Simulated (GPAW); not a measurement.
Two runs on BN (Fmm2).

The structure is orthorhombic, space group Fmm2 (No. 42). Conventional cell: a = 2.503 Å, b = 6.991 Å, c = 4.332 Å, α = 90.00°, β = 90.00°, γ = 90.00°. Nearest to B lie 3 N at 1.44 Å. Nearest to N lie 3 B at 1.44 Å. Farther neighbours and most contacts between anions are not listed.

```
B N
1.0
     0.00000    3.49532    2.16609
     1.25163    0.00000    2.16609
     1.25163    3.49532    0.00000
B N
1 1
Direct
  0.00005 0.00005 0.99995
  0.66667 0.66667 0.33333
```

The cell and positions are those that the Materials Project relaxed with its own functionals (PBE, PBE+U or r2SCAN), kept fixed. This is not the form that BN usually takes at ambient conditions.

The first (GPAW, G0W0 on LDA, PAW, 6×6×6 mesh, 30 bands, screening to 80 eV, Godby-Needs plasmon pole) moved the gap on the mesh from 3.65 eV to 5.18 eV.

Question: What gap does the second give (GPAW, G0W0 on LDA, PAW, 6×6×6 mesh, 30 bands, screening to 80 eV, full frequency, Hilbert transform)?

5.19 eV, that is +0.01 eV from the first. These two treatments agree here; that need not hold for other pole counts or grids.

These stock PAW sets were not made for GW.

The 6×6×6 mesh is coarse for this cell, which bears on the long-range parts of exchange and screening.

Measured cost of this study's runs, whether or not they are used above (GPAW, LDA, BN, 2 atoms, k-mesh 6×6×6, cutoff 600 eV), all on 4 MPI ranks of Arm Neoverse V2, shared host:

| run | bands | screening cutoff | frequencies | wall time |
| --- | --- | --- | --- | --- |
| states at fixed density | 40 | – | – | 14 s |
| G0W0 | 30 | 80 eV | plasmon pole | 55 s |
| G0W0 | 30 | 80 eV | full frequency | 88 s |

Each time is that of one step. Some steps read the files of earlier runs, which need not all be listed here.

[Paths, hosts, dates, memory and timing lines, banners, echoed tables and standing remarks are left out of the program output.]

[Logs are printed without paths, hosts, clocks, repeated set-up lines and the standing remarks that a program may print on its own settings, such as how far it seeks lower states.]

[Runs of the session that timed out or met a known fault of the program may be left out.]

[Hosts, paths, dates, database ids (printed as entryN), source tags and the programs' standing remarks are cut or masked in the printed files.]
